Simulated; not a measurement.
# Calculated records

```json
{"subject": "The energy per atom of GaCu3 (P6_3/mmc)", "lattice_ang": [[5.1544, 0.0, 0.0], [-2.5772, 4.4639, 0.0], [0.0, 0.0, 4.1743]], "atoms": [["Ga", 0.3333, 0.6667, 0.75], ["Ga", 0.6667, 0.3333, 0.25], ["Cu", 0.1652, 0.3304, 0.25], ["Cu", 0.6696, 0.8348, 0.25], ["Cu", 0.1652, 0.8348, 0.25], ["Cu", 0.8348, 0.6696, 0.75], ["Cu", 0.3304, 0.1652, 0.75], ["Cu", 0.8348, 0.1652, 0.75]], "method": "plane-wave PAW DFT, PBEsol; relaxation of a reference phase for chemical potentials; PAW set soft_1", "program": "unnamed code", "settings": "cutoff 420 eV, 9×9×9 k-mesh, smearing width 0.05 eV, PAW set soft 1", "cost": "1 run, 29 s in all on 4 threads of Arm Neoverse V2, shared host (the runs of this entry)", "results": {"formation_energy_from_ga_alpha_ga_cmce_and_cu_fcc": "-0.123 eV/atom", "volume_per_atom_start_and_end": "12.10 and 12.01 Å³", "cell_vectors_at_the_end_lengths": "5.154, 5.154, 4.174 Å"}}
```

[Logs are printed without paths, hosts, clocks, repeated set-up lines and the standing remarks that a program may print on its own settings, such as how far it seeks lower states.]

[Hosts, paths, dates, database ids (printed as entryN), source tags and the programs' standing remarks are cut or masked in the printed files.]
